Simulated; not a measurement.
# Bands by layer and vacuum level of monolayer T-PtSe2

Aim: the bands that angle-resolved photoemission would see on monolayer T-PtSe2, and the vacuum level.

What experiments report for this system:
- Work function, average local work function of 1H domains: 4.82 eV (STM I(z) spectroscopy; 1H domains in patterned 1H/1T monolayer on Pt(111); Local work function from STM I(z) spectra, averaged over small 1H domains in a patterned, Se-deficient 1H/1T film on Pt(111); free-standing 1H unstable.). “Intrinsically patterned two-dimensional materials for selective adsorption of molecules and nanoclusters”, 2020, arxiv:2004.02433.
- Band energy, conduction band minimum above the Fermi level, 1 ML: 0.24 eV (scanning tunnelling spectroscopy; MBE-grown monolayer islands on bilayer graphene; relative to Fermi level, set by substrate work function and charge transfer from graphene; average over islands). “Atomic-layer controlled THz Spintronic emission from Epitaxially grown Two dimensional PtSe2/ferromagnet heterostructures”, 2023, arxiv:2305.06895.
- Band energy, valence band maximum of the first layer, energy below the Fermi level: 1.47 eV (scanning tunnelling spectroscopy; MBE-grown first layer on HOPG; 77 K; Relative to the Fermi level, which depends on substrate and doping; not an intrinsic band energy). “Precise Layer-Dependent Electronic Structure of MBE-Grown PtSe2”, 2021, arxiv:2105.03334.

Program: an electronic-structure code. Level of theory: DFT, PBE, plane-wave PAW, default files, scalar-relativistic, in the first sound run; inputs show where later runs differ. Results are calculated unless marked as measured.

The database entry behind the starting cell has ideal inner coordinates that were not refined, so it need not match the best structure at ambient conditions.

## Step 1: Set-up

Symmetry: P-3m1, No. 164, trigonal system. The conventional cell has a = 3.724 Å, b = 3.724 Å, c = 5.062 Å, α = 90.00°, β = 90.00°, γ = 120.00°. Nearest to Pt lie 6 Se at 2.49 Å. Nearest to Se lie 3 Pt at 2.49 Å. Farther neighbours and most contacts between anions are not listed.

## Step 2: The crystal that the slab is cut from

The crystal itself, as given and without relaxation, is the reference for what the surface changes.

Input file input.yaml:

```yaml
crystal:
  lattice:
    - [3.724, 0.0, 0.0]
    - [-1.862, 3.2250786037, 0.0]
    - [0.0, 0.0, 5.062]
  atoms:
    - { symbol: Pt, position: [0.0, 0.0, 0.0] }
    - { symbol: Se, position: [0.6666666667, 0.3333333333, 0.75] }
    - { symbol: Se, position: [0.3333333333, 0.6666666667, 0.25] }
kpoints:
  mp_grid: { grid: [12, 12, 6] }
scf:
  occupations: { method: fermi_dirac, width: 0.02 }
  n_extra_bands: 12
hamiltonian:
  xc: pbe
  pseudopotentials: { kind: paw }
output:
  forces: true
  stress: true
  efg: { contact_densities: true }
  dos:
    projected: true
    de: 0.05
    e_range: [-30, 12]
    nscf_kmesh: { grid: [12, 12, 8] }
```

On the command line:

```
$ dft run input.yaml --threads 2 --pin off --max-ram 4096MiB --backend cpu --events-out ev --progress --plain --runs-dir out
```

Numbers of over 12 decimals in the logs are rounded to 6 here.

The log of the run:

```text
scf.n_extra_bands = 12 over 25 filled bands (N_el = 50.0): the run solves 37 bands
Pt: output.efg is read without spin–orbit coupling, which moves field gradients at and beside such atoms by some per cent and up to a factor of two; PAW files take it under magnetization.noncollinear and magnetization.spin_orbit
Engine: dft, aarch64-unknown-linux-gnu
Pseudopotentials: kind: paw
Pseudopotential: Pt, paw, valence charge 18, recommended cutoff 420 eV (normal), Pt.paw
Pseudopotential: Se, paw, valence charge 16, recommended cutoff 420 eV (normal), Se.paw
Functional definition: PBE
  parameter kappa = 0.804
  parameter beta = 0.066725
  exchange = pbe_x(kappa = kappa, mu = beta*pi^2/3)
  correlation = pbe_c(beta = beta)
Crystal: 3 atoms, lattice volume = 60.796 Å³
Basis set: ecut = 420 eV, 1205 PW (Γ), exchange–correlation on 50×50×72 points (8 copies of the dense FFT grid, shifted against one another)
Bands: 37, of which v1, the nominal top of the filled ones, is band 25 counted from 1 (24 counted from 0)
Symmetry: 12 space group operations
Space group: P-3m1 (ITA 164), of the structure as read, at distance tolerance 3.9e-5 Å
k-points: 100 of 864
Non-local potential: Pt, projectors of the file, l = 0: 3, l = 1: 2, l = 2: 2, l = 3: 1
Non-local potential: Se, projectors of the file, l = 0: 2, l = 1: 2, l = 2: 3, l = 3: 1
PAW form: soft (Blöchl's): semilocal exchange-correlation on the pseudo side does not see the compensation charge
PAW one-centre angular grid: Pt, 590 points (default); XC on 64 Gauss nodes
PAW one-centre angular grid: Se, 590 points (default); XC on 64 Gauss nodes
Initial density: superposition of atomic densities (neutral atoms: chi_scale 0, normalization atom), corrected by the library's trained network
Initial wavefunctions: pseudopotential atomic-orbital guess
Functional: x = pbe(κ = 0.804, μ = 0.219515), c = pbe(β = 0.066725)
SCF iter   1: F=—  HF=-23462.252473 eV  |F-HF|=—  |Δ(HF+E_count)|=         —  Δρ=3.04e-3  dr2=4.40e-3  ethr=1.77e-3  ⟨swp⟩=6.0  Hψ=15762  notcnv=0  defer=26
preconditioner: auto → LDOS  [insulator: Δε(μ)=0.052 eV  Ē_g=14.436 eV  σ=0.020 eV  W_gap=0.52  n_scr=22 (ndim 8)  ℏωp=22.3 eV  f_vac=0.035  D(μ)=0.86/eV (n_scr^D=2)  ε∞_Penn≈3.4  β→1.0]
SCF iter   2: F=—  HF=-23462.253640 eV  |F-HF|=—  |Δ(HF+E_count)|=   1.17e-3  Δρ=1.08e-3  dr2=8.95e-4  ethr=8.80e-6  ⟨swp⟩=2.0  Hψ=6284  notcnv=0  defer=512
SCF iter   3: F=—  HF=-23462.253464 eV  |F-HF|=—  |Δ(HF+E_count)|=   1.76e-4  Δρ=2.17e-4  dr2=3.33e-5  ethr=1.79e-6  ⟨swp⟩=2.0  Hψ=4740  notcnv=0  defer=512
SCF iter   4: F=—  HF=-23462.253440 eV  |F-HF|=—  |Δ(HF+E_count)|=   2.43e-5  Δρ=4.85e-5  dr2=2.11e-6  ethr=6.66e-8  ⟨swp⟩=2.0  Hψ=5589  notcnv=0  defer=512
SCF iter   5: F=—  HF=-23462.253440 eV  |F-HF|=—  |Δ(HF+E_count)|=   2.57e-7  Δρ=1.23e-5  dr2=1.28e-7  ethr=4.21e-9  ⟨swp⟩=2.0  Hψ=4158  notcnv=0  defer=512
SCF iter   6: F=-23462.253440 eV  HF=-23462.253440 eV  |F-HF|=6.21e-9  |Δ(HF+E_count)|=   5.15e-8  Δρ=3.05e-6  dr2=3.98e-9  ethr=2.00e-10  ⟨swp⟩=8.3  Hψ=17277  notcnv=0
SCF 1 converged in 6 iterations: F = -23462.253440 eV  dr2 = 3.98e-9
  greatest PAW one-centre occupation: 1.000 electrons in one spin orbital (limit 2), on the Pt atom at site 0 (counted from 0), in its partial waves of l = 0
NSCF: frozen V_eff on 131 k-points
SCF converged after 6 iterations
Free energy (F): -23462.253440 eV
Harris-Foulkes:  -23462.253440 eV  (|F-HF|=6.21e-9)
Internal energy: -23462.252281 eV  (E = F + TS)
E sigma→0 (E₀):  -23462.252861 eV
Entropy (-TS):   -0.001159 eV (-0.386 meV/atom)
Fermi energy:    13.390565 eV
--- Per-component energies (eV) ---
  E_band       = -958.373265
  E_kinetic    = 876.382405
  E_local      = -6791.688279  (includes V_loc(G=0)·N_el)
  E_nonlocal   = -990.520835
  E_hartree    = 3150.828212
  E_xc         = -471.394652
  E_vxc        = -500.876290  (∫ρ·V_xc dr)
  E_paw        = -13277.922784  (= ΣΔE_a)
  E_vpaw       = 146.677459  (= ΣTr[D̂ρ^β])
  E_aug_tail   = -0.000985  (compensation charges beyond the density's cutoff)
  E_ewald      = -5957.935364
  E_smearing   = -0.001159  (= −TS)
  E_closure    = -0.000000  (closes the sum)
  Σ components = -23462.253440   (vs F -23462.253440, Δ=0.00e0)
--- Forces (eV/Å), atoms counted from 1 ---
  atom   1  Pt    -0.00000000    -0.00000000     0.00000000
  atom   2  Se     0.00000000    -0.00000000    -0.56056714
  atom   3  Se    -0.00000000     0.00000000     0.56056714
  max |Σ_I F_I| component: 2.31e-18 eV/Å
--- Stress (GPa, compression-positive) ---
        7.966565      -0.000000       0.000000
       -0.000000       7.966565       0.000000
       -0.000000       0.000000       6.020089
  P = ⅓ Tr σ = 7.3177 GPa (73.177 kbar)
--- PAW observables at the nuclei: V_zz in 10²¹ V/m², potentials from the cell's mean, atoms counted from 1 ---
  atom   1  Pt V_zz =    +8.765978   η = 0.0000   by run symmetry: allowed
            electrostatic potential = -16114.460543 V   contact ρ = 12084560.211998 e/Å³
  atom   2  Se V_zz =    -5.462703   η = 0.0000   by run symmetry: allowed
            electrostatic potential = -4714.955023 V   contact ρ = 262893.094166 e/Å³
  atom   3  Se V_zz =    -5.462703   η = 0.0000   by run symmetry: allowed
            electrostatic potential = -4714.955023 V   contact ρ = 262893.094166 e/Å³
--- Band table (eV; the first three rows and the last of 100) ---
  k-point 0: bands = [... 21 lower, 10.7233, 12.2406, 12.2406, 13.7185, 14.7786, 14.7786, 16.9276, 17.5310, ... 8 higher]
  k-point 1: bands = [... 21 lower, 10.7010, 12.1183, 12.1183, 13.0894, 14.9882, 14.9882, 17.1427, 18.1585, ... 8 higher]
  k-point 2: bands = [... 21 lower, 10.5741, 11.9036, 11.9036, 12.0408, 15.4065, 15.4065, 17.7187, 19.1819, ... 8 higher]
  k-point 99: bands = [... 21 lower, 9.1252, 9.6243, 10.7905, 10.7905, 15.3232, 15.3232, 19.8660, 20.6121, ... 8 higher]
```

The job ended after 12 s (2 threads of Arm Neoverse V1, shared host; peak memory 0.51 GiB; 23 s of CPU time).

This step gave:

| Property | Result |
| --- | --- |
| free energy | -23462.2534 eV |
| energy at zero smearing | -23462.2529 eV |
| smearing term TS | 0.001159 eV |
| Fermi energy | 13.39 eV |
| symmetry operations | 12 |
| pressure | 7.318 GPa |
| zero of energy | Fermi level |
| share of occupied states in no projected shell | 0.0091 of the occupied states in the window |
| DOS at the Fermi level | 0.2403 states/eV/cell |

The DOS has structure finer than the step of the table below, so its rows give means over 1 eV, whole bins alone (the curve runs from -17.2 to 12.0 eV). Peaks (eV: height): total -13.7: 5.26, -6.2: 5.09, -4.6: 4.95, -3.5: 7.72; Se 4p -6.2: 2.18, -5.7: 2.00, -1.9: 2.15, 1.5: 2.26; Pt 5d -6.2: 2.77, -4.6: 2.95, -3.5: 6.16, 1.5: 0.856; Pt 6s -6.9: 0.356, -5.7: 0.207, -3.4: 0.304, 4.6: 0.751; Se 4s -13.7: 4.59.

* holds the states left over by the projection beside any projected weight of its own. DOS against E, zero at the Fermi level; means over each step; values in states/eV/cell:

| E (eV) | total | Se 4p | Pt 5d | Pt 6s | Se 4s | Pt 6p* |
| --- | --- | --- | --- | --- | --- | --- |
| -16 | 0.0535 | 0.00105 | 2.7e-4 | 0.0171 | 0.0350 | 2.1e-5 |
| -15 | 0.729 | 0.0357 | 0.00911 | 0.159 | 0.523 | 0.00124 |
| -14 | 2.71 | 0.0742 | 0.206 | 0.0851 | 2.33 | 0.00573 |
| -13 | 0.510 | 0.00739 | 0.0409 | 0.00141 | 0.458 | 8.3e-4 |
| -12 | 0 | 0 | 0 | 0 | 0 | 0 |
| -11 | 0 | 0 | 0 | 0 | 0 | 0 |
| -10 | 0 | 0 | 0 | 0 | 0 | 0 |
| -9 | 0 | 0 | 0 | 0 | 0 | 0 |
| -8 | 0.0755 | 0.0441 | 0.0176 | 0.0119 | 0.00143 | 4.9e-4 |
| -7 | 2.00 | 1.10 | 0.650 | 0.184 | 0.0470 | 0.0153 |
| -6 | 3.77 | 1.68 | 1.86 | 0.0997 | 0.100 | 0.0307 |
| -5 | 2.78 | 1.05 | 1.54 | 0.0608 | 0.0994 | 0.0300 |
| -4 | 2.56 | 0.599 | 1.85 | 0.0487 | 0.0373 | 0.0248 |
| -3 | 2.99 | 1.23 | 1.57 | 0.0879 | 0.0649 | 0.0438 |
| -2 | 2.55 | 1.67 | 0.769 | 0.0168 | 0.0441 | 0.0545 |
| -1 | 1.09 | 0.847 | 0.189 | 0.00644 | 0.0195 | 0.0285 |
| 0 | 0.729 | 0.455 | 0.214 | 0.00388 | 0.0359 | 0.0201 |
| 1 | 2.21 | 1.42 | 0.633 | 0.0170 | 0.0577 | 0.0838 |
| 2 | 1.24 | 0.859 | 0.321 | 0.00577 | 0.0168 | 0.0360 |
| 3 | 0 | 0 | 0 | 0 | 0 | 0 |
| 4 | 0.492 | 0.116 | 0.00927 | 0.166 | 0.0118 | 0.189 |
| 5 | 1.69 | 0.351 | 0.0258 | 0.481 | 0.0465 | 0.790 |
| 6 | 1.30 | 0.115 | 0.0109 | 0.198 | 0.0263 | 0.952 |
| 7 | 1.39 | 0.0379 | 0.00739 | 0.0629 | 0.00798 | 1.28 |
| 8 | 2.25 | 0.0528 | 0.0103 | 0.0561 | 0.00699 | 2.13 |
| 9 | 2.05 | 0.0560 | 0.00868 | 0.0680 | 0.00528 | 1.91 |
| 10 | 2.23 | 0.0418 | 0.00912 | 0.0571 | 0.00393 | 2.11 |
| 11 | 1.68 | 0.0165 | 0.00606 | 0.0250 | 0.00178 | 1.63 |

Maxima picked by a test of local sharpness, so broad peaks and shoulders can be missing; peaks within 0.45 eV of a curve's cut are left out. Valence peaks, by row:

```csv
photon energy (eV),binding energy (eV),height (% of the maximum within 13 eV),main shell,its share (%)
100,13.8,27.71,Se 4s,80.34
100,6.1,74.82,Pt 5d,84.14
100,4.55,88.88,Pt 5d,89.06
100,3.5,100,Pt 5d,91.48
150,13.8,72.85,Se 4s,92.44
150,6.1,91.3,Pt 5d,51
150,4.65,95.51,Pt 5d,60.39
150,3.45,100,Pt 5d,67.1
150,2.1,76.85,Se 4p,59.79
1487,13.8,29.7,Se 4s,81.33
1487,6.1,78.53,Pt 5d,75.72
1487,4.6,90.15,Pt 5d,82.59
1487,3.5,100,Pt 5d,86.41
5950,13.8,45.3,Se 4s,87.08
5950,6.1,76.56,Pt 5d,78.97
5950,4.6,89.43,Pt 5d,84.66
5950,3.5,100,Pt 5d,87.85
```

The spectra weight each projected shell by its atomic cross section (Dirac–Hartree–Slater) and angular factor, for linear light with the analyser at 54.7° from the polarisation. Broadening, on top of any smearing of the DOS itself: a Gaussian of 0.35 eV and a Lorentzian of 0.2 eV plus 0.08 times the binding energy (full widths), Fermi edge at 77 K. Curves are cut 10 eV under the photon energy, above any shell that the free atom's threshold puts out of reach, or at the lower edge of the window: 17.2 eV at 100 eV, 17.2 eV at 150 eV, 17.2 eV at 1486.7 eV and 17.2 eV at 5950 eV. Dipole terms alone, which is rough above 3 keV; no background, satellites or final-state effects.

How the area divides among the shells (%):

| shell | 100 eV | 150 eV | 1486.7 eV | 5950 eV |
| --- | --- | --- | --- | --- |
| Pt 6s | 0.4 | 0.9 | 0.7 | 1.7 |
| Pt 5d | 73.6 | 37.4 | 65.6 | 63.3 |
| Se 4s | 13.4 | 27.9 | 13.7 | 21.2 |
| Se 4p | 12.6 | 33.8 | 20.0 | 13.7 |

Cross sections used, in Mb an electron:

| shell | 100 eV | 150 eV | 1486.7 eV | 5950 eV |
| --- | --- | --- | --- | --- |
| Pt 6s | 0.0087 | 0.0059 | 2.6e-4 | 2.4e-5 |
| Pt 5d | 0.15 | 0.023 | 0.0022 | 8.3e-5 |
| Se 4s | 0.065 | 0.040 | 0.0011 | 6.6e-5 |
| Se 4p | 0.027 | 0.021 | 6.9e-4 | 1.9e-5 |

The DOS rests on a finite mesh, so a small value at the Fermi level is uncertain. At the Fermi level the DOS is 0.24 states/eV a cell, and on the broadened curves Se 4p holds 71 % of the total there.

## Step 3: Relaxing the atoms

System of this step: PtSe2. The cell holds 3 atoms: 2 Se and 1 Pt. Its edges and angles: a = 3.724 Å, b = 3.724 Å, c = 17.531 Å, α = 90.0°, β = 90.0°, γ = 120.0°. It derives from PtSe2. How the cell was made: sheets cut from a layered crystal; 1 sheet. Regions: L1, 1 atom (1 Se); L2, 1 atom (1 Pt); L3, 1 atom (1 Se). Vacuum lies along c.

The cut or typed positions aren't at rest, and spectra shift with geometry, so the relaxation comes first. A dispersion term is on.

Input file input.yaml:

```yaml
crystal:
  lattice:
    - [3.724, 0.0, 0.0]
    - [-1.862, 3.225078604, 0.0]
    - [0.0, 0.0, 17.531]
  atoms:
    - { symbol: Se, position: [0.333333333, 0.666666667, 0.572186413] }
    - { symbol: Pt, position: [0.0, 0.0, 0.5] }
    - { symbol: Se, position: [0.666666667, 0.333333333, 0.427813587] }
kpoints:
  mp_grid: { grid: [6, 6, 1] }
scf:
  occupations: { method: fermi_dirac, width: 0.02 }
  n_extra_bands: 8
hamiltonian:
  xc: pbe
  pseudopotentials: { kind: paw }
  dispersion: d3bj
output:
  forces: true
  write_potential: true
  volumetric_format: []
relax:
  f_tol: 0.03
  max_steps: 45
```

The log of the run:

```text
[...]
Crystal: 3 atoms, lattice volume = 210.551 Å³
Basis set: ecut = 420 eV, 4127 PW (Γ), exchange–correlation on 50×50×240 points (8 copies of the dense FFT grid, shifted against one another)
Bands: 33, of which v1, the nominal top of the filled ones, is band 25 counted from 1 (24 counted from 0)
Symmetry: 12 space group operations
[...]
k-points: 7 of 36
[...]
SCF iter   1: F=—  HF=-23463.219184 eV  |F-HF|=—  |Δ(HF+E_count)|=         —  Δρ=1.81e-3  dr2=6.91e-3  ethr=1.77e-3  ⟨swp⟩=8.1  Hψ=1074  notcnv=0  defer=1
[...]
SCF iter   6: F=-23463.218020 eV  HF=-23463.218020 eV  |F-HF|=8.75e-8  |Δ(HF+E_count)|=   2.08e-6  Δρ=7.14e-6  dr2=1.23e-7  ethr=9.56e-9  ⟨swp⟩=9.4  Hψ=1651  notcnv=0
SCF 1 converged in 6 iterations: F = -23463.218020 eV  dr2 = 1.23e-7
[...]
relax step   1: F+E_penalty+E_count = -23463.21801989 eV  Δ(F+E_penalty+E_count) = +0.000e0 eV  max|allowed force component| = 5.840e-1 eV/Å  Δτ_max = 0.0000 Å  (6 SCF iters, dr2 threshold 2.25e-5 eV, accepted)
[...]
iter 1 solved again at ethr=2.32e-5 eV; its pass at ethr=3.10e-3 eV (dr2=1.16e-2 eV) is discarded
[...]
SCF iter   5: F=-23463.221995 eV  HF=-23463.221993 eV  |F-HF|=1.74e-6  |Δ(HF+E_count)|=   1.01e-5  Δρ=4.35e-5  dr2=3.66e-6  ethr=4.26e-8  ⟨swp⟩=11.7  Hψ=1968  notcnv=0
SCF 2 converged in 5 iterations: F = -23463.221995 eV  dr2 = 3.66e-6
relax step   2: F+E_penalty+E_count = -23463.22199513 eV  Δ(F+E_penalty+E_count) = -3.975e-3 eV  max|allowed force component| = 5.131e-1 eV/Å  Δτ_max = 0.0948 Å  (5 SCF iters, dr2 threshold 2.13e-5 eV, accepted)
SCF iter   1: F=—  HF=-23463.246595 eV  |F-HF|=—  |Δ(HF+E_count)|=         —  Δρ=1.73e-3  dr2=3.76e-3  ethr=7.25e-5  ⟨swp⟩=5.9  Hψ=712  notcnv=0  defer=19
[...]
SCF iter   5: F=-23463.245995 eV  HF=-23463.245994 eV  |F-HF|=5.76e-7  |Δ(HF+E_count)|=   2.30e-6  Δρ=2.59e-5  dr2=1.12e-6  ethr=3.29e-8  ⟨swp⟩=11.6  Hψ=1626  notcnv=0
SCF 3 converged in 5 iterations: F = -23463.245995 eV  dr2 = 1.12e-6
  Residual-converged pass: ⟨swp⟩=1.0  Hψ=259  notcnv=0  max |occ|·‖R‖ = 6.9e-9 eV (tolerance 1.0e-8 eV)  dr2=1.12e-6  dr2_onsite=7.09e-8  max |Δocc| = 0.0e0
relax step   3: F+E_penalty+E_count = -23463.24599487 eV  Δ(F+E_penalty+E_count) = -2.400e-2 eV  max|allowed force component| = 1.856e-2 eV/Å  Δτ_max = 0.0478 Å  (5 SCF iters, dr2 threshold 1.65e-5 eV, accepted)
[...]
SCF iter   4: F=-23463.245995 eV  HF=-23463.245995 eV  |F-HF|=4.99e-9  |Δ(HF+E_count)|=   7.32e-8  Δρ=1.78e-6  dr2=5.21e-9  ethr=2.00e-10  ⟨swp⟩=7.9  Hψ=1430  notcnv=0
SCF 4 converged in 4 iterations: F = -23463.245995 eV  dr2 = 5.21e-9
relax step   4: F+E_penalty+E_count = -23463.24599505 eV  Δ(F+E_penalty+E_count) = -1.745e-7 eV  max|allowed force component| = 1.831e-2 eV/Å  Δτ_max = 0.0000 Å  (4 SCF iters, accepted)
NSCF: frozen V_eff on 7 k-points
the band table was solved once a step of the walk had ended and its energy, with any forces and stress, was formed, with the checks that follow a solve (1364 applications of the Hamiltonian). They found nothing against the state; the energy, forces and stress were not computed again (output.eigenvalues in the input reference)
SCF converged after 4 iterations
Free energy (F): -23463.245995 eV
[...]
Internal energy: -23463.245995 eV  (E = F + TS)
E sigma→0 (E₀):  -23463.245995 eV
Fermi energy:    0.288721 eV
[...]
--- Forces (eV/Å), atoms counted from 1 ---
  atom   1  Se    -0.00000000    -0.00000000     0.01830813
  atom   2  Pt    -0.00000000     0.00000000     0.00000000
  atom   3  Se     0.00000000     0.00000000    -0.01830813
  max |Σ_I F_I| component: 1.73e-18 eV/Å
--- Band table (eV; the first three rows and the last of 7) ---
  k-point 0: bands = [... 21 lower, -1.7713, -1.1379, -0.5351, -0.5351, 2.4469, 2.4469, 3.9911, 4.7599, ... 4 higher]
  k-point 1: bands = [... 21 lower, -2.4781, -0.7602, -0.7033, -0.6050, 1.1277, 2.1298, 4.7814, 5.1902, ... 4 higher]
  k-point 2: bands = [... 21 lower, -2.8082, -1.8963, -1.3726, -1.0979, 1.2728, 2.0828, 4.4679, 5.9672, ... 4 higher]
  k-point 6: bands = [... 21 lower, -3.0433, -2.7717, -1.4951, -1.4951, 1.2774, 1.2774, 5.5727, 7.6289, ... 4 higher]
--- Relaxed structure (4 steps of the walk, 4 accepted, 0 SCFs on fresh bases) ---
  F+E_penalty+E_count = -23463.24599505 eV   max|allowed force component| = 1.831e-2 eV/Å
  atoms:
    - { symbol: Se, position: [0.333333, 0.666667, 0.574867] }
    - { symbol: Pt, position: [0, 0, 0.500000] }
    - { symbol: Se, position: [0.666667, 0.333333, 0.425133] }
```

It took 4.9 s on 2 threads; peak memory 0.46 GiB; 9.3 s of CPU time.

The steps of the relaxation:

| step | energy less that of the first step (eV) | largest force component (eV/Å) |
| --- | --- | --- |
| 1 | 0.0000 | 0.5840 |
| 2 | -0.0040 | 0.5131 |
| 3 | -0.0280 | 0.0186 |
| 4 | -0.0280 | 0.0183 |

Forces are held to the 12 operations that the run works with; a distortion that breaks them can't arise in this run.

The atoms that moved most (Å):

```
atom     dx     dy      dz  length
 Se3  0.000  0.000  -0.047   0.047
 Se1  0.000  0.000   0.047   0.047
```

The relaxed structure:

```cif
data_structure
_symmetry_space_group_name_H-M 'P 1'
_symmetry_Int_Tables_number 1
_cell_length_a 3.7240
_cell_length_b 3.7240
_cell_length_c 17.5310
_cell_angle_alpha 90.000
_cell_angle_beta 90.000
_cell_angle_gamma 120.000
_cell_volume 210.55
loop_
_atom_site_label
_atom_site_type_symbol
_atom_site_fract_x
_atom_site_fract_y
_atom_site_fract_z
_atom_site_occupancy
Se1 Se 0.33333 0.66667 0.57487 1
Pt2 Pt 0.00000 0.00000 0.50000 1
Se3 Se 0.66667 0.33333 0.42513 1
```

This step gave:

```
free energy                                                         : -23463.2460 eV
Fermi energy                                                        : 0.2887 eV
gap on the k-mesh                                                   : 1.663 eV
ionisation potential, upper face                                    : 5.703 eV
upper vacuum level less the lowest empty level (Kohn–Sham affinity) : 4.040 eV
ionisation potential, lower face                                    : 5.703 eV
```

The relaxation ends 9.3 meV an atom lower, with a largest force component of 0.018 eV/Å.

(Continued in part 2 of 4.)

[Logs are printed without paths, hosts, clocks, repeated set-up lines and the standing remarks that a program may print on its own settings, such as how far it seeks lower states.]

[Hosts, paths, dates, database ids (printed as entryN), source tags and the programs' standing remarks are cut or masked in the printed files.]

[Maps of the electrostatic potential energy from the program leave out the sawtooth potential of an applied field or a dipole correction, so their vacuum need not be flat; work functions include it.]
